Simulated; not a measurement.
# The complex V_Mg-Cl_F in MgF2 (P4_2/mnm) at charge +1, part 2 of 2

One charge state (+1) of a complex in MgF2 (P4_2/mnm), run in a cell of 72 host atoms with 1 site emptied and Cl put on another atom's site.

Plane-wave PAW DFT, PBEsol; relaxation and single points of a defect supercell at fixed charge in a uniform background.

So far: The structure; Relaxing the atoms, PBEsol.

## 2. Relaxing the atoms, PBEsol (continued)

Level of this step: plane-wave PAW DFT, PBEsol; relaxation of all atoms of a defect supercell at fixed charge in a uniform background; PAW set soft_1.

The steps of the relaxation:

```
step  energy less that of the first step (eV)  largest force component (eV/Å)
   1                                   0.0000                          5.1857
   2                                  -1.7087                          2.5455
   3                                  -2.7280                          1.1617
   4                                  -3.2878                          1.1379
   5                                  -3.6470                          0.9212
   6                                  -4.0037                          1.2510
   7                                  -4.4411                          1.4301
   8                                  -4.8849                          1.1075
   9                                  -5.1772                          0.3677
  10                                  -5.4080                          0.7058
  11                                  -5.5383                          0.4904
  12                                  -5.5684                          0.4249
  13                                  -5.5702                          0.2682
  14                                  -5.6125                          0.0629
  15                                  -5.6171                          0.0145
```

The atoms that moved most (Å, from the sites as typed, ahead of the random displacement, the mean shift of all atoms taken out):

```
atom      dx      dy      dz  length
Cl70  -1.131  -1.133  -0.001   1.601
 F54   0.149   0.307  -0.113   0.359
 F28   0.305   0.143   0.111   0.355
 F48   0.155  -0.024  -0.209   0.261
 F34  -0.021   0.157   0.207   0.261
Mg61   0.129   0.116  -0.143   0.224
Mg67   0.116   0.128   0.142   0.224
 F15  -0.116  -0.111  -0.001   0.160
```

The largest force component ends at 0.0145 eV/Å, within the tolerance of 0.02 eV/Å. The energy fell by 5.62 eV, counted from the randomly displaced start.

The atoms nearest to the centre after the run:

```
atom  distance (Å)
Cl70         0.608
 F54         1.961
 F28         1.968
 F34         2.417
 F48         2.419
Mg67         2.971
Mg61         2.973
 F15         3.149
```

Among the atoms that came to bonding distance: F28–Cl70 1.85 Å (from 2.82); F54–Cl70 1.84 Å (from 2.82).

## 3. Single point

The relaxed structure is kept and the sampling changed to a 2×2×2 shifted mesh. This run also reports how far each state near the gap is spread, and the spin density at the nuclei.

The sampling is now a 2×2×2 shifted mesh.

qp1_M1.point/input.yaml

```yaml
crystal:
  checkpoint: "../qp1_M1.relax_smeared.run"
  host: checkpoint
total_charge: 1
basis:
  ecutwfc: 420
  xc_grid: 2
hamiltonian:
  xc: pbesol
  pseudopotentials: { kind: paw, paw: { folder: soft_1 }, xc_functional: pbe }
kpoints:
  mp_grid: { grid: [2, 2, 2], shift: [0.5, 0.5, 0.5] }
magnetization:
  spin_polarized: true
  initial_magnetization: 1
  spin_locking: { lock_magnetization: hard }
scf:
  occupations: { method: fermi_dirac, width: 0.01 }
  max_iter: 60
output:
  forces: true
  eigenvalues: true
  charged_corrections:
    epsilon: [2.03, 2.03, 2.06]
    static_epsilon: [5.73, 5.73, 4.84]
    defect_position: [0.575866, 0.575866, 0.666667]
  eigenstates: { localisation: true }
  populations: true
  efg: {}
  band_densities: [{ bands: [v1, v1] }, { bands: [c1, c1] }]
  write_density: true
  write_potential: true
  volumetric_format: npy
  elf: true
checkpoint:
  read: "../qp1_M1.relax_smeared.run"
  write: "../qp1_M1.point.run"
  compress: false
  write_wavefunctions: false
  write_every: 100000
```

Launch:

```bash
$ dft run input.yaml --threads 4 --pin off --max-ram 15073MiB --backend cpu --events-out ev --progress --plain --runs-dir out
```

Numbers of over 12 decimals in the logs are rounded to 6 here.

What it wrote:

```text
[...]
crystal.checkpoint: the structure is that of <dir>, a `relax` run, at its step 15: its result, under pbesol at a charge of 1 e; 71 atoms read, 0 with a starting moment; crystal.structure_sha256 for this input is
[...]
Crystal: 71 atoms, lattice volume = 791.292 Å³
Basis set: ecut = 420 eV, 15483 PW (Γ), exchange–correlation on 128×128×128 points (8 copies of the dense FFT grid, shifted against one another)
Bands: 354, of which v1, the nominal top of the filled ones, is band 283 counted from 1 (282 counted from 0)
Symmetry: 1 space group operations
[...]
k-points: 4 of 8 (time reversal used)
[...]
Stability of the state it starts from, as read at its close in the collinear treatment: not read negative (Ritz values of 1 − χ₀K, real part plus size of imaginary part, from 0.97 to 1.1, by its mixing steps under no symmetry); [...]
Starting moments: Σ|m| = 1 μB on 71 of 71 sites; this step starts from the density that it was given
[...]
iter 1 solved again at ethr=6.20e-8 eV; its pass at ethr=3.10e-3 eV (dr2=3.50e-4 eV) is discarded
[...]
SCF iter   5: F=-82772.540820 eV  HF=-82772.540820 eV  |F-HF|=5.09e-10  |Δ(HF+E_count)|=   1.27e-9  Δρ=3.88e-7 (↑3.85e-7 ↓3.88e-7)  dr2=3.18e-9  dr2_m=2.15e-10  M=1.000 μB ∫|m|=1.078 μB  ethr=2.97e-12  ⟨swp⟩=7.1  Hψ=12942  notcnv=0
SCF 1 converged in 5 iterations: F = -82772.540820 eV  dr2 = 3.18e-9
[...]
SCF converged after 5 iterations
Magnetization: 1.0000 μB (283.0000 up, 282.0000 down)
Absolute magnetization: 1.0798 μB (∫|ρ↑−ρ↓|, with the PAW one-centre terms)
[...]
Per-site moments (μB) at R_I (Å): [(-5.6746832586011775e-6, 0.820822), (1.0214957864817356e-6, 0.807806), (0.000447623, 0.811595), [... 68 left out ...]
Free energy (F): -82772.540820 eV
[...]
Internal energy: -82772.540820 eV  (E = F + TS)
E sigma→0 (E₀):  -82772.540820 eV
Fermi energy:    3.427782 (↑ 4.323580, ↓ 3.427766) eV
[...]
--- Forces (eV/Å), atoms counted from 1 ---
  atom   1  Mg     0.01387263     0.00583090     0.00095281
  atom   2  Mg    -0.00074621    -0.00418818    -0.00189966
  [... 12 atoms left out ...]
  atom  15  F     -0.00212573    -0.00340181     0.00024301
  [... 12 atoms left out ...]
  atom  28  F     -0.00014382     0.00200824     0.00806823
  [... 5 atoms left out ...]
  atom  34  F     -0.00459760     0.00008845     0.00039762
  [... 13 atoms left out ...]
  atom  48  F      0.00362621    -0.00301917     0.00178874
  [... 5 atoms left out ...]
  atom  54  F     -0.00416211    -0.00197868     0.00447073
  [... 4 atoms left out ...]
  atom  59  F      0.00579567     0.00560415     0.00001972
  [... 1 atom left out ...]
  atom  61  Mg    -0.00646714    -0.00219684     0.00728005
  [... 3 atoms left out ...]
  atom  65  F      0.00718576     0.00611352    -0.00056282
  [... 1 atom left out ...]
  atom  67  Mg    -0.00519414     0.00171359    -0.00761962
  [... 2 atoms left out ...]
  atom  70  Cl     0.00005712     0.01037070    -0.00680645
  [... 1 atom left out ...]
  max |Σ_I F_I| component: 4.26e-5 eV/Å
--- PAW observables at the nuclei: V_zz in 10²¹ V/m², potentials from the cell's mean, atoms counted from 1 ---
  [... 28 lines on atoms farther from the defect left out ...]
  atom  15  F  V_zz =    +3.861795   η = 0.2411   by run symmetry: allowed
            electrostatic potential = -736.911435 V   contact ρ = 3115.225522 e/Å³   contact ρ_s (e/Å³): all electrons -0.013095, valence -0.007571
  [... 24 lines on atoms farther from the defect left out ...]
  atom  28  F  V_zz =   +20.883777   η = 0.4257   by run symmetry: allowed
[...]
atom  34  F  V_zz =    -8.923227   η = 0.8747   by run symmetry: allowed
[...]
atom  48  F  V_zz =    -8.932200   η = 0.8749   by run symmetry: allowed
[...]
atom  54  F  V_zz =   +20.926683   η = 0.4235   by run symmetry: allowed
[...]
atom  59  F  V_zz =    -5.510730   η = 0.4283   by run symmetry: allowed
[...]
atom  61  Mg V_zz =    +1.945912   η = 0.0589   by run symmetry: allowed
[...]
atom  65  F  V_zz =    -5.514162   η = 0.4283   by run symmetry: allowed
[...]
atom  67  Mg V_zz =    +1.947563   η = 0.0586   by run symmetry: allowed
[...]
atom  70  Cl V_zz =   +62.155429   η = 0.7575   by run symmetry: allowed
[...]
F Makov-Payne    = n/a  (the rows are of the electrons' constant alone; dft place-levels tells what screens the charge)
[...]
--- Band table (eV; the first three rows and the last of 8) ---
[...]
[... further k-points left out ...]
--- Löwdin populations: 71 sites ---
  site symbol       q [e]    m [muB]
     0     Mg      8.3422    -0.0000
     1     Mg      8.3412    -0.0000
  [... 12 atoms left out ...]
    14      F      7.7866     0.0041
  [... 12 atoms left out ...]
    27      F      7.4661     0.0135
  [... 5 atoms left out ...]
    33      F      7.6336     0.1992
  [... 13 atoms left out ...]
    47      F      7.6333     0.1996
  [... 5 atoms left out ...]
    53      F      7.4652     0.0137
  [... 4 atoms left out ...]
    58      F      7.7739     0.0003
  [... 1 atom left out ...]
    60     Mg      8.3346    -0.0004
  [... 3 atoms left out ...]
    64      F      7.7739     0.0003
  [... 1 atom left out ...]
    66     Mg      8.3346    -0.0004
  [... 2 atoms left out ...]
    69     Cl      6.2079     0.5459
  [... 1 atom left out ...]
  spilling = 0.004323 (of n_electrons = 565.000000)
--- Band densities, each state counted as filled ---
  window                                       electrons  max residual (eV)  cut levels
  bands: [v1, v1]                    1.000000 + 1.000000             1.2e-4           0
  bands: [c1, c1]                    1.000000 + 1.000000             1.7e-4           0
```

Wall time 2.8 min (4 threads of Arm Neoverse V2, shared host); peak memory 5.2 GiB; 11 min of CPU time.

Reading the cycles: dr2 is the Hartree energy of the density residual (eV), the measure of convergence; HF is the Harris–Foulkes estimate of the energy, which meets the free energy F at convergence.

Under PBEsol at a 2×2×2 shifted mesh the largest force component on this structure is 0.01 eV/Å.

From eigenstates.tsv, first k-point; energies on the run's zero. The participation number counts the atoms that a state is spread over, of 71; bands count from 0.

```
spin  band  energy (eV)  occupation  participation  largest share on  share
down   276        1.906        1.00           15.4               F15   0.15
down   277        1.947        1.00           11.8               F17   0.24
down   278        1.996        1.00           15.4               F21   0.12
down   279        2.091        1.00           30.2                F6   0.07
down   280        2.575        1.00            1.6               F15   0.78
down   281        2.995        1.00            3.3               F15   0.43
down   282        3.859        0.00            3.1              Cl70   0.49
down   283        5.950        0.00            2.9              Cl70   0.51
down   284        9.419        0.00           30.3              Mg67   0.09
down   285       10.324        0.00           36.0              Mg61   0.08
down   286       10.885        0.00           54.0               F29   0.03
  up   277        1.939        1.00           11.1               F17   0.25
  up   278        1.959        1.00           18.8               F21   0.11
  up   279        2.079        1.00           30.3                F6   0.07
  up   280        2.558        1.00            1.7               F15   0.76
  up   281        2.882        1.00            3.0               F15   0.49
  up   282        2.939        1.00            3.7              Cl70   0.43
  up   283        5.708        0.00            2.9              Cl70   0.50
  up   284        9.405        0.00           29.5              Mg67   0.09
  up   285       10.309        0.00           36.6              Mg61   0.08
  up   286       10.877        0.00           54.0               F29   0.03
  up   287       10.974        0.00           55.9               F46   0.04
```

Under PBEsol at the first k-point of a 2×2×2 shifted mesh, the highest filled state is spin down, spread over 3 of 71 atoms, and the lowest empty one, 0.86 eV above it, is spin down, spread over 3 of 71 atoms.

Valence electrons by atom (Löwdin), nearest atoms first, with the excess over far atoms of the same element, which can also hold differences between inequivalent host sites (the log counts sites from 0):

```
atom  distance from the centre (Å)  electrons  excess
Cl70                          0.61      6.208       -
 F54                          1.96      7.465  -0.309
 F28                          1.97      7.466  -0.308
 F34                          2.42      7.634  -0.141
 F48                          2.42      7.633  -0.141
Mg67                          2.97      8.335  -0.008
Mg61                          2.97      8.335  -0.008
 F15                          3.15      7.787   0.012
```

The largest moments in the atoms' spheres: Cl70 0.32, F48 0.19, F34 0.19, F54 0.01, F28 0.01, F47 0.01 μB.

Isotropic hyperfine couplings from the contact spin densities (Fermi contact term with core polarisation, no dipolar part), the largest:

```
atom  isotope  distance from the centre (Å)  contact spin density (e/Å³)  A (MHz)
 F34      19F                          2.42                        0.610    380.4
 F48      19F                          2.42                        0.610    380.3
 F54      19F                          1.96                       0.0179     11.1
 F28      19F                          1.97                       0.0178     11.1
 F15      19F                          3.15                      -0.0131     -8.2
 F47      19F                          5.08                      0.00975      6.1
 F23      19F                          5.08                      0.00964      6.0
 F21      19F                          4.57                      0.00661      4.1
 F45      19F                          4.57                      0.00649      4.0
Cl70     35Cl                          0.61                       0.0405      2.6
```

Spin density in the ab plane at fractional z = 0.667, through the centre, with atoms of Mg and F and Cl within 0.45 Å of it.

Values in e/Å³, 13 rows by 16 columns, each cell a mean:
```
0.00 0.00 0.00 0.00 0.00 0.00 0.00 0.00 0.00 0.00 0.00 0.00 0.00 0.00 0.00 0.00
0.00 0.00 0.00 0.00 0.00 0.00 0.00 0.00 0.00 0.00 0.00 0.00 0.00 0.00 0.00 0.00
0.00 0.00 0.00 0.00 0.00 0.00 0.00 0.00 0.00 0.00 0.00 0.00 0.00 0.00 0.00 0.00
0.00 0.00 0.00 0.00 0.00 0.00 0.00 0.00 0.00 0.00 0.00 0.00 0.00 0.00 0.00 0.00
0.00 0.00 0.00 0.00 0.00 0.00 0.00 0.04 0.06 0.01 0.00 0.00 0.00 0.00 0.00 0.00
0.00 0.00 0.00 0.00 0.00 0.00 0.02 0.16 0.17 0.04 0.02 0.00 0.00 0.00 0.00 0.00
0.00 0.00 0.00 0.00 0.00 0.00 0.00 0.02 0.09 0.21 0.05 0.00 0.00 0.00 0.00 0.00
0.00 0.00 0.00 0.00 0.00 0.00 0.00 0.00 0.03 0.04 0.01 0.00 0.00 0.00 0.00 0.00
0.00 0.00 0.00 0.00 0.00 0.01 0.00 0.00 0.00 0.00 0.00 0.00 0.00 0.00 0.00 0.00
0.00 0.00 0.00 0.00 0.00 0.00 0.00 0.00 0.00 0.00 0.00 0.00 0.00 0.00 0.00 0.00
0.00 0.00 0.00 0.00 0.00 0.00 0.00 0.00 0.00 0.00 0.00 0.00 0.00 0.00 0.00 0.00
0.00 0.00 0.00 0.00 0.00 0.00 0.00 0.00 0.00 0.00 0.00 0.00 0.00 0.00 0.00 0.00
0.00 0.00 0.00 0.00 0.00 0.00 0.00 0.00 0.00 0.00 0.00 0.00 0.00 0.00 0.00 0.00
```
Columns run along a (9.3 Å), rows up along b (9.3 Å). Atoms in or near the plane, at fractional coordinates: Mg at (0.00, 0.00), F at (0.34, 0.34), F at (0.15, 0.15), Mg at (0.00, 0.50), F at (0.35, 0.85), F at (0.15, 0.65), Mg at (0.50, 0.00), F at (0.85, 0.35), F at (0.65, 0.15), F at (0.84, 0.84), Cl at (0.53, 0.53).

ELF in the ab plane at fractional z = 0.667, through the centre, with atoms of Mg and F and Cl within 0.45 Å of it. It is the smooth field of the valence electrons, not physical close to the nuclei.

Ten even steps from '_' (0.01) to '@' (0.95), each cell a mean:
```
::--__________..----....--::--__________..::..__..--
::__________::++##%%**......__________..++####==....
____________==##%%##%%**..____________==##%%%%%%==__
____________==%%##**%%##::__________..++%%****%%**..
____________::**%%%%%%**::__________..++%%####%%**..
____::====::__::++**++::______________--**####**--__
__--**##%%##--__......________________..::--::..____
__++%%##**%%**::__________--++**==..________________
__==%%##**%%##::______..==##@@@@%%++..______________
__..**%%%%%%++..____..==##%%@@@@@@##::______________
::::..==**++::______--##%%++**@@@@##::____________::
..--..__..__________--%%@@##++%%%%==____________..::
::--__________..::....**@@@@%%##++..____..----....--
::..________::++****::..**%%##==..____..++####**::..
____________++##%%%%##::..::::________--##%%##%%**..
__________..**%%****%%++..____________==%%##**####--
____________++######%%**..____________::**%%##%%**::
____::----....++####**--______--++==::__::**##**--__
__--**####++....----::______--##%%%%##--__..::..____
..++%%####%%==..__________..++%%##**%%**..__________
..**%%****%%**..____________==%%##**%%**::__________
__::##%%%%%%++..____________..**%%%%##++..__________
--..::****++::________..----::..==++==..__________::
..--__....____________::::..--__________________::::
```
Columns run along a (9.3 Å), rows up along b (9.3 Å). Atoms in or near the plane, at fractional coordinates: Mg at (0.00, 0.00), F at (0.34, 0.34), F at (0.15, 0.15), Mg at (0.00, 0.50), F at (0.35, 0.85), F at (0.15, 0.65), Mg at (0.50, 0.00), F at (0.85, 0.35), F at (0.65, 0.15), F at (0.84, 0.84), Cl at (0.53, 0.53).

Valence density in the ab plane at fractional z = 0.667, through the centre, with atoms of Mg and F and Cl within 0.45 Å of it. It is the smooth field of the valence electrons, not physical close to the nuclei.

Ten steps, logarithmic in the rise over the least value, from '_' (0 e/Å³) to '@' (22 e/Å³), each cell a mean:
```
@@**..____________....--##%%++..________________==%%
--..__________..------..::::..__________..::::::..--
____________..==**##++::..____________..--****==::__
____________..==##%%**--..____________::++%%%%**::__
____________..--++**==::______________..==####++::__
______..........::::::__________________::----::____
____::==++--..____________________________....______
__..==##%%**--______________________________________
__..==##%%**--__________..::::::..__________________
....--++++==..________..--======::..________________
##==..::::..________..::========--..____________..++
@@##::______________..--====--==::..____________--%%
@@**::______________..::--====--::__________....--##
==::__________..::::....::::::....______..------..--
____________..==****==..______________..--**##++--..
____________::++%%%%++::______________..==##%%**--..
____________::++####==..______________..--****++::__
______........::----::__________..........::--::..__
____::====::........__________::==++--..____________
__..==####++::______________..==##%%**::____________
__::++%%%%++::______________..==##%%**::____________
....==++**--..__________......--++++--..____________
**--::::::..__________::**##==........__________::++
@@##..________________++@@@@##..________________==@@
```
Columns run along a (9.3 Å), rows up along b (9.3 Å). Atoms in or near the plane, at fractional coordinates: Mg at (0.00, 0.00), F at (0.34, 0.34), F at (0.15, 0.15), Mg at (0.00, 0.50), F at (0.35, 0.85), F at (0.15, 0.65), Mg at (0.50, 0.00), F at (0.85, 0.35), F at (0.65, 0.15), F at (0.84, 0.84), Cl at (0.53, 0.53).

## 4. Results

- charge: +1
- total moment: 1.00 μB, locked in the input
- energy gained in the first finished relaxation of this state as set up: 5.62 eV, from the randomly displaced start
- largest displacement from the ideal sites: 1.60 Å
- atoms nearest to the centre: Cl 0.61, F 1.96, F 1.97, F 2.42, F 2.42, Mg 2.97, Mg 2.97 Å
- highest filled state at the first k-point: spin down, spread over 3 of 71 atoms
- lowest empty state at the first k-point: 0.86 eV above it, spin down, spread over 3 of 71 atoms
- largest moment in an atom's sphere: 0.32 μB on Cl70
- largest contact hyperfine coupling: 380 MHz (19F, F34)

In words: At charge +1 the cell relaxes by 5.62 eV from its start (a figure that depends in part on that start) in its first finished relaxation; after the last one (PBEsol) atoms stand up to 1.60 Å from the ideal sites; at the first k-point the highest filled state is spread over 3 of 71 atoms and the lowest empty one lies 0.86 eV above it. The energy fell by 5.617 eV from the randomly displaced start; against the sites as typed, Cl70 ends farthest off, by 1.60 Å, once the mean shift is taken out. Fixed occupations did not converge here, and a width of 0.01 eV did. What this leaves open: PBEsol makes the gap too small and tends to spread out bound carriers.

[Logs are printed without paths, hosts, clocks, repeated set-up lines and the standing remarks that a program may print on its own settings, such as how far it seeks lower states.]

[Hosts, paths, dates, database ids (printed as entryN), source tags and the programs' standing remarks are cut or masked in the printed files.]

[A defect's name tells the site on which it was built; relaxed atoms can leave that site.]

[For some hosts the program warned that the k-mesh of the response run may be too coarse for force constants and the static dielectric constant; such warnings are not shown here.]
